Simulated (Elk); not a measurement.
**NiS: which magnetic order is lowest**

Does NiS prefer parallel or opposed moments, or none?

Method: PBE with U = 6.00 eV on Ni d (around mean field); all-electron APW+lo, Dirac cores, scalar-relativistic bands, in Elk 11.2.3 (patched build).

## Step 1: The structure

Symmetry: P6_3mc, No. 186, hexagonal system. Conventional cell: a = 3.446 Å, b = 3.446 Å, c = 5.405 Å, α = 90.00°, β = 90.00°, γ = 120.00°. Nearest to Ni lie 6 S at 2.33 to 2.48 Å. S has 6 Ni at 2.33 to 2.48 Å nearest. Farther neighbours and most contacts between anions are not listed.

## Step 2: Start 1: ferro ++

Parallel moments need no larger cell; this start tests for a ferromagnetic state only. A Hubbard term is added for the open shell, at a value in common use.

Moments are seeded by fields in the spheres (the last three columns under atoms), set against the wanted direction and reduced each loop.

File elk.in:

```
tasks
  0

xctype
  20

rgkmax
  7.0

nempty
  12

swidth
  0.002

reducebf
  0.6

epsengy
  1e-05

maxscl
  100

lmaxi
  3

spinpol
  .true.

sppath
  './'

avec
  6.51124033501 0.00000000000 0.00000000000
  -3.25562016751 5.63889954030 0.00000000000
  0.00000000000 0.00000000000 10.21396970360

atoms
  2
  'Ni.in'
  2
  0.0000000000 0.0000000000 0.0000000000   0.000000 0.000000 -0.200000
  0.0000000000 0.0000000000 0.5000000000   0.000000 0.000000 -0.200000
  'S.in'
  2
  0.3333333333 0.6666666667 0.2750000000   0.000000 0.000000 0.000000
  0.6666666667 0.3333333333 0.7750000000   0.000000 0.000000 0.000000

ngridk
  6 6 6

dft+u
  2 1
  1 2 0.220496 0.000000
```

On the command line:

```
$ OMP_NUM_THREADS=4 elk
```

Numbers of over 12 decimals in the logs are rounded to 6 here.

What it wrote:

```text
Warning(gndstate): core states of species 1 leak from the muffin-tin :   0.5275742080E-03
Warning(gndstate): core states of species 2 leak from the muffin-tin :   0.1551390711E-03
Warning(gndstate): forces or DFT+U at lmaxo under 8 : 6
  [figures from our tests cut]: type lmaxo 8 and lmaxapw 10

--- INFO.OUT ---
┌─────────────────────────┐
│ Elk code version 11.2.3 │
└─────────────────────────┘

All units are atomic (Hartree, Bohr, etc.)

┌─────────────────────────────────────────────────┐
│ Ground-state run starting from atomic densities │
└─────────────────────────────────────────────────┘

Lattice vectors :
   6.511240335       0.000000000       0.000000000
  -3.255620168       5.638899540       0.000000000
   0.000000000       0.000000000       10.21396970

Reciprocal lattice vectors :
  0.9649751789      0.5571286793      -0.000000000
   0.000000000       1.114257359       0.000000000
   0.000000000      -0.000000000      0.6151560548

Unit cell volume      :    375.0184622
Brillouin zone volume :   0.6614346717

Muffin-tin inner radius fraction :   0.1000000000E-01

Nuclei treated as point charges

Species : 1 (Ni)
 parameters loaded from : Ni.in
 name : nickel
 nuclear charge    :   -28.00000000
 electronic charge :    28.00000000
 atomic mass :    106991.5231
 muffin-tin radius :    2.272737669
 number of radial points in muffin-tin :    993
 inner part over the whole radius :   0.9947310523E-02
 number on inner part of muffin-tin    :    700
 approximate nuclear radius :   0.7325707712E-04
 number of mesh points to nuclear radius :    336
 atomic positions (lattice), magnetic fields (Cartesian) :
  1 :   0.00000000  0.00000000  0.00000000    0.00000000  0.00000000 -0.20000000
  2 :   0.00000000  0.00000000  0.50000000    0.00000000  0.00000000 -0.20000000

Species : 2 (S)
 parameters loaded from : S.in
 name : sulphur
 nuclear charge    :   -16.00000000
 electronic charge :    16.00000000
 atomic mass :    58450.91931
 muffin-tin radius :    2.083342863
 number of radial points in muffin-tin :    793
 inner part over the whole radius :   0.9862858548E-02
 number on inner part of muffin-tin    :    553
 approximate nuclear radius :   0.6195814986E-04
 number of mesh points to nuclear radius :    251
 atomic positions (lattice), magnetic fields (Cartesian) :
  1 :   0.33333333  0.66666667  0.27500000    0.00000000  0.00000000  0.00000000
  2 :   0.66666667  0.33333333  0.77500000    0.00000000  0.00000000  0.00000000

Total number of atoms per unit cell :    4
Total muffin-tin volume :    174.1014044
 ratio of muffin-tin to unit cell volume :   0.4642475555

Spin treatment :
 spin-polarised
 global magnetic field (Cartesian) :    0.000000000       0.000000000       0.000000000
 collinear magnetisation in z-direction

Number of Bravais lattice symmetries :   24
Number of crystal symmetries         :   12
Crystal has no inversion symmetry
Complex Hermitian eigensolver will be used

k-point grid :      6     6     6
k-point offset :    0.000000000       0.000000000       0.000000000
k-point set is reduced with full crystal symmetry group
Total number of k-points :       42

Muffin-tin radius times maximum |G+k| :    7.000000000
 using average radius
Maximum |G+k| for APW functions       :    3.213898342
Maximum (1/2)|G+k|²                   :    5.164571275
Maximum |G| for potential and density :    12.00000000
Constant for pseudocharge density :    7
 order of it for each species :   14  14
 order of it for pair densities of each species (exact exchange by exxq0 0: 14) :   11   8
Radial integration step length :    1

G-vector grid sizes :     25    25    40
Number of G-vectors :    10959

Maximum angular momentum used for
 APW functions            :    8
 outer part of muffin-tin :    6
 inner part of muffin-tin :    3

Total nuclear charge    :   -88.00000000
Total core charge       :    44.00000000
Total valence charge    :    44.00000000
Total excess charge     :    0.000000000
Total electronic charge :    88.00000000

Effective Wigner radius, rₛ :    1.005758679

Number of empty states         :     48
Total number of valence states :    142
Total number of core states    :     44

Third-order local-orbitals added for an l without core states : T
Total number of local-orbitals :     54

Exchange-correlation functional :     20     0     0
 Perdew-Burke-Ernzerhof, Phys. Rev. Lett. 77, 3865 (1996)
 gradient requirement :    1
 generalised gradient approximation (GGA)

DFT+U calculation
 around mean field (AMF)
 see Phys. Rev. B 49, 14211 (1994)
 species : 1 (Ni), l = 2, U =   0.22049600, J =   0.00000000

Smearing type :    3
 Fermi-Dirac
Smearing width :   0.2000000000E-02
Effective electronic temperature (K) :    631.5500496

Mixing type :    3
 Broyden mixing, J. Phys. A: Math. Gen. 17, L317 (1984)

Kohn-Sham potential initialised from atomic data

┌──────────────────────────────┐
│ Self-consistent loop started │
└──────────────────────────────┘

┌─────────────────┐
│ Loop number : 1 │
└─────────────────┘

Energies :
 Fermi                       :     0.140095
 sum of occupied eigenvalues :     -2204.9752486765
 electron kinetic            :      3896.3798465611
 core electron kinetic       :      3548.6937494150
 Coulomb                     :     -7558.2526133413
 Coulomb potential           :     -5847.7877725789
 nuclear-nuclear             :     -624.88186899060
 electron-nuclear            :     -8036.9258560539
 Hartree                     :      1103.5551117032
 Madelung                    :     -4634.3587270518
 xc potential                :     -253.43037135738
 xc effective B-field        :    -0.60635594585180E-01
 external B-field            :      0.000000
 exchange                    :     -175.04907882844
 correlation                 :     -3.968012
 DFT+U                       :     0.18694376432164E-01
 electron entropic           :    -0.13322910435884E-02
 total energy                :     -3840.8724952913
 (external B-field energy excluded from total)

Density of states at Fermi energy :    103.6195990
 (states/Hartree/unit cell)

Estimated indirect band gap :   0.3554897258E-03
 from k-point 4 to k-point 37
Estimated direct band gap   :   0.2359025902E-02
 at k-point 8

Charges :
 core                        :    44.00000000
 valence                     :    44.00000000
 interstitial                :    5.668469844
 muffin-tins (core leakage)
  species : 1 (Ni)
   atom 1                    :    27.14301776     (  0.5309636627E-03)
   atom 2                    :    27.14301776     (  0.5309636627E-03)
  species : 2 (S)
   atom 1                    :    14.02274732     (  0.1534701691E-03)
   atom 2                    :    14.02274732     (  0.1534701691E-03)
 total in muffin-tins        :    82.33153016
 total calculated charge     :    87.99715372
 total charge                :    88.00000000
 error                       :   0.2846277403E-02

Moments :
 interstitial                :   0.1289490919E-01
 muffin-tins
  species : 1 (Ni)
   atom 1                    :    1.075264654
   atom 2                    :    1.075264654
  species : 2 (S)
   atom 1                    :   0.1377796915
   atom 2                    :   0.1377796915
 total in muffin-tins        :    2.426088692
 total moment                :    2.438983601

┌─────────────────┐
│ Loop number : 2 │
└─────────────────┘

Energies :
 Fermi                       :     0.150879
 sum of occupied eigenvalues :     -2204.8364511892
 electron kinetic            :      3896.5212752633
 core electron kinetic       :      3549.7795868264
 Coulomb                     :     -7556.4257824514
 Coulomb potential           :     -5851.0154815480
 nuclear-nuclear             :     -624.88186899060
 electron-nuclear            :     -8030.0037742581
 Hartree                     :      1098.4598607974
 Madelung                    :     -4630.9180416774
 xc potential                :     -250.16431569142
 xc effective B-field        :    -0.109436
 external B-field            :      0.000000
 exchange                    :     -174.86302599528
 correlation                 :     -3.960180
 DFT+U                       :     0.69662530783589E-01
 electron entropic           :    -0.81857937882609E-03
 total energy                :     -3838.6588689932
 (external B-field energy excluded from total)

Density of states at Fermi energy :    60.84736470
 (states/Hartree/unit cell)

Estimated indirect band gap :   0.1388858291E-02
 from k-point 34 to k-point 16
Estimated direct band gap   :   0.5965303656E-02
 at k-point 34

Charges :
 core                        :    44.00000000
 valence                     :    44.00000000
 interstitial                :    5.735588314
 muffin-tins (core leakage)
  species : 1 (Ni)
   atom 1                    :    26.97003772     (  0.5319339903E-03)
   atom 2                    :    26.97003772     (  0.5319339903E-03)
  species : 2 (S)
   atom 1                    :    14.16216812     (  0.1534007816E-03)
   atom 2                    :    14.16216812     (  0.1534007816E-03)
 total in muffin-tins        :    82.26441169
 total calculated charge     :    87.99713611
 total charge                :    88.00000000
 error                       :   0.2863886622E-02

Moments :
 interstitial                :   0.6825024797E-01
 muffin-tins
  species : 1 (Ni)
   atom 1                    :    1.327492095
   atom 2                    :    1.327492095
  species : 2 (S)
   atom 1                    :   0.1463695696
   atom 2                    :   0.1463695696
 total in muffin-tins        :    2.947723329
 total moment                :    3.015973577

RMS change in Kohn-Sham potential (target) :    4.543807554     (  0.1000000000E-05)
Absolute change in total energy (target)   :    2.213626298     (  0.1000000000E-04)

[... loops 3 to 26 left out ...]

┌──────────────────┐
│ Loop number : 27 │
└──────────────────┘

Energies :
 Fermi                       :     0.308299
 sum of occupied eigenvalues :     -2193.3785379003
 electron kinetic            :      3892.2903252772
 core electron kinetic       :      3548.2451562020
 Coulomb                     :     -7553.9735865340
 Coulomb potential           :     -5853.9373750392
 nuclear-nuclear             :     -624.88186899060
 electron-nuclear            :     -8022.0480749001
 Hartree                     :      1092.9563573566
 Madelung                    :     -4627.0048990144
 xc potential                :     -231.53939728716
 xc effective B-field        :    -0.192091
 external B-field            :      0.000000
 exchange                    :     -174.67124173423
 correlation                 :     -3.950285
 DFT+U                       :     0.150860
 electron entropic           :    -0.47842344146984E-04
 total energy                :     -3840.1539754617
 (external B-field energy excluded from total)

Density of states at Fermi energy :    2.310417323
 (states/Hartree/unit cell)

Estimated indirect band gap :   0.1268847542E-01
 from k-point 4 to k-point 2
Estimated direct band gap   :   0.1470557532E-01
 at k-point 1

Charges :
 core                        :    44.00000000
 valence                     :    44.00000000
 interstitial                :    5.817555923
 muffin-tins (core leakage)
  species : 1 (Ni)
   atom 1                    :    26.78253041     (  0.5275741483E-03)
   atom 2                    :    26.78253041     (  0.5275741483E-03)
  species : 2 (S)
   atom 1                    :    14.30869163     (  0.1551390698E-03)
   atom 2                    :    14.30869163     (  0.1551390698E-03)
 total in muffin-tins        :    82.18244408
 total calculated charge     :    87.99726870
 total charge                :    88.00000000
 error                       :   0.2731298477E-02

Moments :
 interstitial                :   0.2545505703
 muffin-tins
  species : 1 (Ni)
   atom 1                    :    1.630212901
   atom 2                    :    1.630212901
  species : 2 (S)
   atom 1                    :   0.2401043453
   atom 2                    :   0.2401043453
 total in muffin-tins        :    3.740634492
 total moment                :    3.995185062

RMS change in Kohn-Sham potential (target) :   0.4216825738E-06 (  0.1000000000E-05)
Absolute change in total energy (target)   :   0.9640953067E-05 (  0.1000000000E-04)

Convergence targets achieved

┌──────────────────┐
│ Loop number : 28 │
└──────────────────┘

Energies :
 Fermi                       :     0.308299
 sum of occupied eigenvalues :     -2193.3785282254
 electron kinetic            :      3892.2903254437
 core electron kinetic       :      3548.2451593120
 Coulomb                     :     -7553.9735797764
 Coulomb potential           :     -5853.9373776428
 nuclear-nuclear             :     -624.88186899060
 electron-nuclear            :     -8022.0480592672
 Hartree                     :      1092.9563484814
 Madelung                    :     -4627.0048909550
 xc potential                :     -231.53938537418
 xc effective B-field        :    -0.192091
 external B-field            :      0.000000
 exchange                    :     -174.67124121179
 correlation                 :     -3.950285
 DFT+U                       :     0.150860
 electron entropic           :    -0.47846192143021E-04
 total energy                :     -3840.1539681042
 (external B-field energy excluded from total)

Density of states at Fermi energy :    2.310684415
 (states/Hartree/unit cell)

Estimated indirect band gap :   0.1268752068E-01
 from k-point 4 to k-point 2
Estimated direct band gap   :   0.1470566748E-01
 at k-point 1

Charges :
 core                        :    44.00000000
 valence                     :    44.00000000
 interstitial                :    5.817555917
 muffin-tins (core leakage)
  species : 1 (Ni)
   atom 1                    :    26.78253011     (  0.5275742080E-03)
   atom 2                    :    26.78253011     (  0.5275742080E-03)
  species : 2 (S)
   atom 1                    :    14.30869193     (  0.1551390711E-03)
   atom 2                    :    14.30869193     (  0.1551390711E-03)
 total in muffin-tins        :    82.18244408
 total calculated charge     :    87.99726870
 total charge                :    88.00000000
 error                       :   0.2731299802E-02

Moments :
 interstitial                :   0.2545500633
 muffin-tins
  species : 1 (Ni)
   atom 1                    :    1.630212193
   atom 2                    :    1.630212193
  species : 2 (S)
   atom 1                    :   0.2401050165
   atom 2                    :   0.2401050165
 total in muffin-tins        :    3.740634420
 total moment                :    3.995184483

┌──────────────────────────────┐
│ Self-consistent loop stopped │
└──────────────────────────────┘

Warning : core states of species 1 leak from the muffin-tin :   0.5275742080E-03

Warning : core states of species 2 leak from the muffin-tin :   0.1551390711E-03

Warning : forces or DFT+U at lmaxo under 8 : 6

Wrote STATE.OUT
```

Wall time 4.3 min (4 threads of Arm Neoverse V1, shared host); peak memory 0.29 GiB.

Spin moment in the muffin-tin sphere by atom:

| atom | spin moment in the muffin-tin sphere (μB) |
| --- | --- |
| Ni1 | 1.63 |
| Ni2 | 1.63 |
| S3 | 0.24 |
| S4 | 0.24 |

Numbers from this step:

| Item | Value |
| --- | --- |
| density of states at the Fermi level | 0.08492 states/eV/cell |
| moment between the spheres | 0.2545 μB |
| magnetization | 3.995 μB |
| final state | ferromagnetic |

After 28 cycles the largest moment stands at 1.63 μB.

(Part 1 of 2 ends here.)

[Logs and program files are shortened in this print: banners, set-up blocks, solver, clock and traceback lines can be left out without a mark of their own.]

[Logs are printed without paths, hosts, clocks, repeated set-up lines and the standing remarks that a program may print on its own settings, such as how far it seeks lower states.]

[Hosts, paths, dates, database ids (printed as entryN), source tags and the programs' standing remarks are cut or masked in the printed files.]

[Where a cell is said to come from a database of computed structures, the database is the Materials Project.]
